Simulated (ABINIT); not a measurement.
**GeS (Pnma): G0W0 with and without spin-orbit coupling**

Wanted: the effect of spin-orbit coupling on the quasiparticle gap of GeS (Pnma).

Program: ABINIT 10.8.3. Level of theory: PBE and many-body steps on it, plane waves. Results are calculated unless marked as measured.

**Experimental background.**

- Gap 1.78 eV: optical gap: neutral exciton X, direct transition at Gamma, polarized along armchair; exciton binding not added; photoluminescence and reflectance contrast; 5 K; bulk crystal (“Anisotropic Optical and Vibrational Properties of GeS”, 2021, pmc:8624986).

- Gap 1.778 eV: optical gap: free neutral exciton (X) energy extrapolated to 0 K, armchair polarized, from PL; temperature-dependent photoluminescence, O'Donnell fit; 0 K; bulk crystal (about 50 nm thick flake encapsulated in h-BN) (“Optical properties of orthorhombic germanium sulfide: Unveiling the Anisotropic Nature of Wannier Exciton”, 2023, arxiv:2305.00174).

**1. Set-up**

Symmetry: Pnma, No. 62, orthorhombic system. The conventional cell has a = 10.481 Å, b = 3.646 Å, c = 4.299 Å, α = 90.00°, β = 90.00°, γ = 90.00°. Ge has 3 S at 2.44 to 2.45 Å nearest. Nearest to S lie 3 Ge at 2.44 to 2.45 Å. Farther neighbours and most contacts between anions are not listed.

The cell and positions come from the Crystallography Open Database and are kept as given unless a step says otherwise.

**2. Empty states on the mesh, 1×2×2 mesh, 148 bands**

This step: ABINIT 10.8.3; DFT, PBE, plane waves, norm-conserving pseudopotentials.

The sums over transitions need many empty states on a uniform mesh; this step solves for them.

File run.abi:

```
acell 3*1.0 Angstrom
rprim 
  10.481000000000 0.000000000000 0.000000000000
  0.000000000000 3.646000000000 0.000000000000
  0.000000000000 0.000000000000 4.299000000000
ntypat 2
znucl 32 16
natom 8
typat 1 1 1 1 2 2 2 2
xred 
  0.122100000000 0.250000000000 0.127700000000
  0.377900000000 0.750000000000 0.627700000000
  0.622100000000 0.250000000000 0.372300000000
  0.877900000000 0.750000000000 0.872300000000
  0.849500000000 0.250000000000 0.502300000000
  0.650500000000 0.750000000000 0.002300000000
  0.349500000000 0.250000000000 0.997700000000
  0.150500000000 0.750000000000 0.497700000000
pp_dirpath "pseudos"
pseudos "Ge.upf, S.upf"
ecut 56
ngkpt 1 2 2
nshiftk 1
shiftk 0 0 0
kptopt 1
chksymbreak 0
iscf -2
irdden 1
istwfk *1
nband 148
nbdbuf 12
tolwfr 1e-09
nstep 60
prtvol 0
indata_prefix "in"
outdata_prefix "out"
tmpdata_prefix "tmp"
```

Run with:

```sh
> OMP_NUM_THREADS=4 mpirun -n 4 abinit run.abi > log
```

Numbers of over 12 decimals in the logs are rounded to 6 here.

Output:

```text
.Version 10.8.3 of ABINIT. v10.8.2 released Aug 2026.

 Symmetries : space group Pn m a (# 62); Bravais oP (primitive ortho.)
[... echo of the input left out ...]
== DATASET  1 ==================================================================
-   mpi_nproc: 4, omp_nthreads: 4 (-1 if OMP is not activated)

--- !DatasetInfo
iteration_state: {dtset: 1, }
dimensions: {natom: 8, nkpt: 4, mband: 148, nsppol: 1, nspinor: 1, nspden: 1, mpw: 22228, }
cutoff_energies: {ecut:  56.0, pawecutdg:  -1.0, }
[...]
1.23970    1.24052    1.24762    1.26546    1.29649    1.30403    1.30874    1.31628
   1.31815    1.32591    1.33481    1.34073    1.35334    1.35787    1.36008    1.36622
   1.37345    1.37686    1.38213    1.39126
 prteigrs : prtvol=0 or 1, do not print more k-points.

== END DATASET(S) ==============================================================
================================================================================

 -outvars: echo values of variables after computation  --------
            nband         148
             nkpt           4
          spgroup          62
 [... the other variables as echoed above ...]

 Calculation completed.
```

It took 77 s on 4 MPI ranks of Arm Neoverse V2, shared host; peak memory 0.61 GiB; 10 min of CPU time.

This step gave:

* gap: 1.131 eV
* k of the valence top: 0, 0, 0
* k of the conduction bottom: 0, 0, 0
* least direct gap: 1.131 eV
* k points computed: 4
* lowest point of the top converged band, above the valence top: 27.80 eV

On this mesh the gap is 1.131 eV.

The density comes from a self-consistent run that is not shown.

**3. Screening, 1×2×2 mesh, 136 bands, screening to 98 eV**

The RPA dielectric matrix is built and inverted for each q.

This step: RPA screening on PBE, plane waves, norm-conserving pseudopotentials.

Changes to run.abi since step 2:

```diff
@@ -26,10 +26,11 @@
 chksymbreak 0
-iscf -2
-irdden 1
 istwfk *1
-nband 148
-nbdbuf 12
-tolwfr 1e-09
-nstep 60
-prtvol 0
+occopt 1
+irdwfk 1
+optdriver 3
+nband 136
+ecuteps 3.6
+inclvkb 0
+awtr 1
+symchi 1
 indata_prefix "in"
```

Run with:

```sh
> OMP_NUM_THREADS=1 mpirun -n 16 abinit run.abi > log
```

Output:

```text
.Version 10.8.3 of ABINIT. v10.8.2 released Aug 2026.

 Symmetries : space group Pn m a (# 62); Bravais oP (primitive ortho.)
[... echo of the input left out ...]
== DATASET  1 ==================================================================
-   mpi_nproc: 16, omp_nthreads: 1 (-1 if OMP is not activated)

--- !DatasetInfo
iteration_state: {dtset: 1, }
dimensions: {natom: 8, nkpt: 4, mband: 136, nsppol: 1, nspinor: 1, nspden: 1, mpw: 22228, }
cutoff_energies: {ecut:  56.0, pawecutdg:  -1.0, }
electrons: {nelect:   1.12000000E+02, charge:   0.00000000E+00, occopt:   1.00000000E+00, tsmear:   1.00000000E-02, }

 SCREENING: Calculation of the susceptibility and dielectric matrices

 Based on a program developped by R.W. Godby, V. Olevano, G. Onida, and L. Reining.
 Incorporated in ABINIT by V. Olevano, G.-M. Rignanese, and M. Torrent.
.Using double precision arithmetic ; gwpc =  8

[... cell and pseudopotentials left out ...]
--------------------------------------------------------------------------------

 ==== K-mesh for the wavefunctions ====
 Number of points in the irreducible wedge :     4
[... list of points left out ...]
 Together with  8 symmetry operations and time-reversal symmetry
 yields     4 points in the full Brillouin Zone.

 ==== Q-mesh for the screening function ====
 Number of points in the irreducible wedge :     4
[... list of points left out ...]
 Together with  8 symmetry operations and time-reversal symmetry
 yields     4 points in the full Brillouin Zone.

 setmesh: FFT mesh size selected  =    90x   30x   36
          total number of points  =        97200

 vcoul_init : cutoff-mode = AUXILIARY_FUNCTION
 q-points for optical limit:   1
     1)      0.000010    0.000020    0.000030

- screening: taking advantage of time-reversal symmetry
- Maximum band index for partially occupied states nbvw = 56
- Remaining bands to be divided among processors   nbcw = 80
- Number of bands treated by each node ~5

 Number of electrons calculated from density =  112.0000; Expected =  112.0000
 average of density, n =  0.101026
 r_s =    1.3320
 omega_plasma =   30.6601 [eV]

 calculating chi0 at frequencies [eV] :
  1    0.000000E+00    0.000000E+00
  2    0.000000E+00    3.066005E+01

--------------------------------------------------------------------------------
  q-point number  1        q = ( 0.000000, 0.000000, 0.000000) [r.l.u.]
--------------------------------------------------------------------------------
[... chi0 elements left out ...]
 For q-point:  0.000010 0.000020 0.000030
  dielectric constant =  15.1225
  dielectric constant without local fields =  17.8226

  Average fulfillment of the sum rule on Im[epsilon] for q-point    1 :     28.39  [%]
[... wings left out ...]
  q-point number  2        q = ( 0.000000, 0.500000, 0.000000) [r.l.u.]
--------------------------------------------------------------------------------
[... chi0 elements left out ...]
  Average fulfillment of the sum rule on Im[epsilon] for q-point    2 :     27.82  [%]

 [... 2 further q-points ...]
```

It took 13 s on 16 MPI ranks; peak memory 8.5 GiB.

This step gave:

```
ε∞ with local fields, on this mesh, along the program's q direction : 15.12
the same without local fields                                       : 17.82
plasma frequency                                                    : 30.66 eV
plane waves in the screening matrix                                 : 363
```

Local fields lower ε∞ by 15 %. On a Γ-centred mesh this coarse the value itself is usually too large, while a short band sum pulls it down.

**4. Scalar-relativistic**

The self-energy is evaluated for the states that the input lists, and the levels follow from it, in one-shot runs by the linearised quasiparticle equation.

This step: G0W0 on PBE, plane waves, norm-conserving pseudopotentials.

Changes to run.abi since step 3:

```diff
@@ -29,8 +29,15 @@
 irdwfk 1
-optdriver 3
+optdriver 4
 nband 136
+gwcalctyp 0
+ecutsigx 56
+symsigma 1
+nkptgw 1
+kptgw 
+  0.0000000000 0.0000000000 0.0000000000
+bdgw 
+  55 58
 ecuteps 3.6
-inclvkb 0
-awtr 1
-symchi 1
+irdscr 1
+ppmodel 1
 indata_prefix "in"
```

Output:

```text
.Version 10.8.3 of ABINIT. v10.8.2 released Aug 2026.

 Symmetries : space group Pn m a (# 62); Bravais oP (primitive ortho.)
[... echo of the input left out ...]
== DATASET  1 ==================================================================
-   mpi_nproc: 16, omp_nthreads: 1 (-1 if OMP is not activated)

--- !DatasetInfo
iteration_state: {dtset: 1, }
dimensions: {natom: 8, nkpt: 4, mband: 136, nsppol: 1, nspinor: 1, nspden: 1, mpw: 22228, }
cutoff_energies: {ecut:  56.0, pawecutdg:  -1.0, }
electrons: {nelect:   1.12000000E+02, charge:   0.00000000E+00, occopt:   1.00000000E+00, tsmear:   1.00000000E-02, }

 SIGMA: Calculation of the GW corrections

 Based on a program developped by R.W. Godby, V. Olevano, G. Onida, and L. Reining.
 Incorporated in ABINIT by V. Olevano, G.-M. Rignanese, and M. Torrent.
.Using double precision arithmetic ; gwpc =  8

[... cell and pseudopotentials left out ...]
--------------------------------------------------------------------------------

 ==== K-mesh for the wavefunctions ====
 Number of points in the irreducible wedge :     4
[... list of points left out ...]
 Together with  8 symmetry operations and time-reversal symmetry
 yields     4 points in the full Brillouin Zone.

 ==== Q-mesh for screening function ====
 Number of points in the irreducible wedge :     4
[... list of points left out ...]
 Together with  8 symmetry operations and time-reversal symmetry
 yields     4 points in the full Brillouin Zone.

 vcoul_init : cutoff-mode = AUXILIARY_FUNCTION
 q-points for optical limit:   1
     1)      0.000010    0.000020    0.000030
 setmesh: FFT mesh size selected  =   144x   50x   60
          total number of points  =       432000

 Number of electrons calculated from density =  112.0000; Expected =  112.0000
 average of density, n =  0.101026
 r_s =    1.3320
 omega_plasma =   30.6601 [eV]

 === KS Band Gaps ===
  >>>> For spin  1
   Minimum direct gap =   1.1306 [eV], located at k-point      :   0.0000  0.0000  0.0000
   Fundamental gap    =   1.1306 [eV], Top of valence bands at :   0.0000  0.0000  0.0000
                                       Bottom of conduction at :   0.0000  0.0000  0.0000
 SIGMA fundamental parameters:
 PLASMON POLE MODEL  1
 number of plane-waves for SigmaX                22179
 number of plane-waves for SigmaC and W            363
 number of plane-waves for wavefunctions         22179
 number of bands                                   136
 number of independent spin polarizations            1
 number of spinorial components                      1
 number of k-points in IBZ                           4
 number of q-points in IBZ                           4
 number of symmetry operations                       8
 number of k-points in BZ                            4
 number of q-points in BZ                            4
 number of frequencies for dSigma/dE                 9
 frequency step for dSigma/dE [eV]                0.25
 number of omega for Sigma on real axis              0
 max omega for Sigma on real axis  [eV]           0.00
 zcut for avoiding poles [eV]                     0.10

 EPSILON^-1 parameters (SCR file):
 dimension of the eps^-1 matrix on file            363
 dimension of the eps^-1 matrix used               363
 number of plane-waves for wavefunctions         22179
 number of bands                                   136
 number of q-points in IBZ                           4
 number of frequencies                               2
 number of real frequencies                          1
 number of imag frequencies                          1

 matrix elements of self-energy operator (all in [eV])

 Perturbative Calculation

--- !SelfEnergy_ee
iteration_state: {dtset: 1, }
kpoint     : [   0.000,    0.000,    0.000, ]
spin       : 1
KS_gap     :    1.131
QP_gap     :    1.578
Delta_QP_KS:    0.447
data: !SigmaeeData |
     Band     E0 <VxcDFT>   SigX SigC(E0)      Z dSigC/dE  Sig(E)    E-E0       E
       55   4.583 -12.827 -15.429   2.570   0.776  -0.289 -12.851  -0.024   4.559
       56   5.423 -13.497 -15.640   2.277   0.777  -0.287 -13.393   0.104   5.527
       57   6.554 -11.373  -7.282  -3.400   0.799  -0.252 -10.822   0.551   7.105
       58   8.008 -11.091  -6.671  -3.760   0.794  -0.259 -10.567   0.524   8.532

== END DATASET(S) ==============================================================
================================================================================

 -outvars: echo values of variables after computation  --------
           etotal      0.0000000000E+00
            nband         136
             nkpt           4
          spgroup          62
 [... the other variables as echoed above ...]

 Calculation completed.
```

Elapsed: 6.3 s, on 16 MPI ranks; peak memory 3.5 GiB; 97 s of CPU time.

This step gave:

```yaml
g0w0_gap_on_the_points_computed: 1.578 eV
starting_gap_on_the_mesh: 1.131 eV
k_of_the_valence_top: 0, 0, 0
k_of_the_conduction_bottom: 0, 0, 0
z_at_the_valence_top: 0.777
z_at_the_conduction_bottom: 0.799
least_direct_g0w0_gap_on_the_computed_points: 1.578 eV
```

The gap on the mesh goes from 1.13 eV to 1.58 eV, a correction of +0.45 eV.

**5. Empty states on the mesh, 1×2×2 mesh, 298 bands**

This step: DFT, PBE with spin-orbit coupling, plane waves, norm-conserving pseudopotentials.

Changes to run.abi since step 4:

```diff
@@ -21,2 +21,3 @@
 ecut 56
+nspinor 2
 ngkpt 1 2 2
@@ -26,18 +27,10 @@
 chksymbreak 0
+iscf -2
+irdden 1
 istwfk *1
-occopt 1
-irdwfk 1
-optdriver 4
-nband 136
-gwcalctyp 0
-ecutsigx 56
-symsigma 1
-nkptgw 1
-kptgw 
-  0.0000000000 0.0000000000 0.0000000000
-bdgw 
-  55 58
-ecuteps 3.6
-irdscr 1
-ppmodel 1
+nband 298
+nbdbuf 26
+tolwfr 1e-09
+nstep 60
+prtvol 0
 indata_prefix "in"
```

Run with:

```sh
> OMP_NUM_THREADS=4 mpirun -n 4 abinit run.abi > log
```

Output:

```text
.Version 10.8.3 of ABINIT. v10.8.2 released Aug 2026.

 Symmetries : space group Pn m a (# 62); Bravais oP (primitive ortho.)
[... echo of the input left out ...]
== DATASET  1 ==================================================================
-   mpi_nproc: 4, omp_nthreads: 4 (-1 if OMP is not activated)

--- !DatasetInfo
iteration_state: {dtset: 1, }
dimensions: {natom: 8, nkpt: 4, mband: 298, nsppol: 1, nspinor: 2, nspden: 1, mpw: 22228, }
cutoff_energies: {ecut:  56.0, pawecutdg:  -1.0, }
[...]
1.35338    1.35338    1.35795    1.35795    1.36019    1.36019    1.36631    1.36631
   1.37336    1.37337    1.37707    1.37707    1.38208    1.38209    1.38970    1.38986
   1.40025    1.40294
 prteigrs : prtvol=0 or 1, do not print more k-points.

== END DATASET(S) ==============================================================
================================================================================

 -outvars: echo values of variables after computation  --------
            nband         298
             nkpt           4
          spgroup          62
 [... the other variables as echoed above ...]

 Calculation completed.
```

Wall time 9 min (4 MPI ranks); peak memory 1.4 GiB; 69 min of CPU time.

Numbers from this step:

| Item | Value |
| --- | --- |
| gap | 1.125 eV |
| k of the valence top | 0, 0, 0 |
| k of the conduction bottom | 0, 0, 0 |
| least direct gap | 1.125 eV |
| k points computed | 4 |
| lowest point of the top converged band, above the valence top | 27.79 eV |

On this mesh the gap is 1.125 eV.

The density comes from a self-consistent run that is not shown, made with spin-orbit coupling and fully relativistic files.

**6. Screening, 1×2×2 mesh, 272 bands, screening to 98 eV**

This step: RPA screening on PBE with spin-orbit coupling, plane waves, norm-conserving pseudopotentials.

Changes to run.abi since step 5:

```diff
@@ -27,10 +27,11 @@
 chksymbreak 0
-iscf -2
-irdden 1
 istwfk *1
-nband 298
-nbdbuf 26
-tolwfr 1e-09
-nstep 60
-prtvol 0
+occopt 1
+irdwfk 1
+optdriver 3
+nband 272
+ecuteps 3.6
+inclvkb 0
+awtr 1
+symchi 1
 indata_prefix "in"
@@ -38 +39,2 @@
 tmpdata_prefix "tmp"
+gwmem 10
```

Run with:

```sh
> OMP_NUM_THREADS=1 mpirun -n 16 abinit run.abi > log
```

Output:

```text
.Version 10.8.3 of ABINIT. v10.8.2 released Aug 2026.

 Symmetries : space group Pn m a (# 62); Bravais oP (primitive ortho.)
[... echo of the input left out ...]
== DATASET  1 ==================================================================
-   mpi_nproc: 16, omp_nthreads: 1 (-1 if OMP is not activated)

--- !DatasetInfo
iteration_state: {dtset: 1, }
dimensions: {natom: 8, nkpt: 4, mband: 272, nsppol: 1, nspinor: 2, nspden: 1, mpw: 22228, }
cutoff_energies: {ecut:  56.0, pawecutdg:  -1.0, }
electrons: {nelect:   1.12000000E+02, charge:   0.00000000E+00, occopt:   1.00000000E+00, tsmear:   1.00000000E-02, }

 SCREENING: Calculation of the susceptibility and dielectric matrices

 Based on a program developped by R.W. Godby, V. Olevano, G. Onida, and L. Reining.
 Incorporated in ABINIT by V. Olevano, G.-M. Rignanese, and M. Torrent.
.Using double precision arithmetic ; gwpc =  8

[... cell and pseudopotentials left out ...]
--------------------------------------------------------------------------------

 ==== K-mesh for the wavefunctions ====
 Number of points in the irreducible wedge :     4
[... list of points left out ...]
 Together with  8 symmetry operations and time-reversal symmetry
 yields     4 points in the full Brillouin Zone.

 ==== Q-mesh for the screening function ====
 Number of points in the irreducible wedge :     4
[... list of points left out ...]
 Together with  8 symmetry operations and time-reversal symmetry
 yields     4 points in the full Brillouin Zone.

 setmesh: FFT mesh size selected  =    90x   30x   36
          total number of points  =        97200

 vcoul_init : cutoff-mode = AUXILIARY_FUNCTION
 q-points for optical limit:   1
     1)      0.000010    0.000020    0.000030

- screening: taking advantage of time-reversal symmetry
- Maximum band index for partially occupied states nbvw = 112
- Remaining bands to be divided among processors   nbcw = 160
- Number of bands treated by each node ~10

 Number of electrons calculated from density =  112.0000; Expected =  112.0000
 average of density, n =  0.101026
 r_s =    1.3320
 omega_plasma =   30.6601 [eV]

 calculating chi0 at frequencies [eV] :
  1    0.000000E+00    0.000000E+00
  2    0.000000E+00    3.066005E+01

--------------------------------------------------------------------------------
  q-point number  1        q = ( 0.000000, 0.000000, 0.000000) [r.l.u.]
--------------------------------------------------------------------------------
[... chi0 elements left out ...]
 For q-point:  0.000010 0.000020 0.000030
  dielectric constant =  15.1562
  dielectric constant without local fields =  17.8619

  Average fulfillment of the sum rule on Im[epsilon] for q-point    1 :     28.39  [%]
[... wings left out ...]
  q-point number  2        q = ( 0.000000, 0.500000, 0.000000) [r.l.u.]
--------------------------------------------------------------------------------
[... chi0 elements left out ...]
  Average fulfillment of the sum rule on Im[epsilon] for q-point    2 :     27.83  [%]

 [... 2 further q-points ...]
```

The job ended after 2 min (16 MPI ranks; peak memory 7.6 GiB; 33 min of CPU time).

Numbers from this step:

- ε∞ with local fields, on this mesh, along the program's q direction: 15.16
- the same without local fields: 17.86
- plasma frequency: 30.66 eV
- plane waves in the screening matrix: 363

(Continued in part 2 of 2.)

[Paths, hosts, dates, memory and timing lines, banners, echoed tables and standing remarks are left out of the program output.]

[Logs are printed without paths, hosts, clocks, repeated set-up lines and the standing remarks that a program may print on its own settings, such as how far it seeks lower states.]

[Runs of the session that timed out or met a known fault of the program may be left out.]

[Hosts, paths, dates, database ids (printed as entryN), source tags and the programs' standing remarks are cut or masked in the printed files.]

[G0W0 gaps are taken among the corrected bands and points alone; a level outside them can change the order at an edge.]

[Where the unnamed code stands beside ABINIT at settings called matched, ABINIT's density can come from a denser mesh and the files from another edition; pairs whose starting gaps differed by over 0.03 eV were left out, so agreement reads better than it is.]
